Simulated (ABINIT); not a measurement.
NaH (Fm-3m): refractive index against wavelength

The refractive index of NaH (Fm-3m) below the direct gap (4.56 eV on the mesh) is read from one computed spectrum, n = √(Re ε).

Symmetry: Fm-3m, No. 225, cubic system. The conventional cell has a = 4.880 Å, b = 4.880 Å, c = 4.880 Å, α = 90.00°, β = 90.00°, γ = 90.00°. Na on site a is surrounded by 6 H at 2.44 Å. H on site b has 6 Na at 2.44 Å as nearest neighbours.

Method: ABINIT 10.8.3, PBE, independent particles, k-mesh 12×12×12, Lorentzian half width 0.05 eV.

Launch of the response step: `optic optic.abi`. The run took 22 s, its band step included, on 4 threads of Arm Neoverse V2, on a shared host.

```
wavelength (nm)  photon energy E (eV)       n
           1064                 1.165  1.7953
            850                 1.459  1.8107
            700                 1.771  1.8320
            633                 1.959  1.8476
            532                 2.331  1.8861
            450                 2.755  1.9460
            405                 3.061       ?
```

In the single-oscillator model n² − 1 = E₀E_d/(E₀² − E²), so 1/(n² − 1) = E₀/E_d − E²/(E₀E_d) is linear in E².

Working, on the rows shown:

| x = E² (eV²) | y = 1/(n² − 1) |
| --- | --- |
| 1.35784 | 0.449822 |
| 2.12762 | 0.438859 |
| 3.13716 | 0.424408 |
| 3.83641 | 0.414314 |
| 5.43137 | 0.391026 |
| 7.59115 | 0.35882 |

Means: x̄ = 3.9136, ȳ = 0.41287. Σ(x − x̄)(y − ȳ) = -0.3819, Σ(x − x̄)² = 26.16. Slope = -0.3819 / 26.16 = -0.0146; intercept = ȳ − slope · x̄ = 0.47. Turned back into n, the line misses the rows shown by at most 0.00074.

Question: Fill in the last column of the withheld row.

Answer: At x = 9.3718 the line gives y = 0.3332, that is 2.0003. The run gave 2.0040, so the extrapolation is off by 0.0037, 1.8 % of the range in the table.

Refitted with all rows, the slope is -0.01475 and the intercept 0.47047. These give E₀ = √(intercept/−slope) = 5.65 eV and E_d = E₀/intercept = 12.0 eV; E₀ is 1.2 times the direct gap. The electronic limit at long wavelengths, without lattice vibrations, is n = √(1 + 1/intercept) = 1.768. Excitons are left out and so are local fields; PBE gaps are as a rule too small. The values come from a sum over the points of one k-mesh and carry its error, which grows as the direct gap shrinks.

[Logs are printed without paths, hosts, clocks, repeated set-up lines and the standing remarks that a program may print on its own settings, such as how far it seeks lower states.]
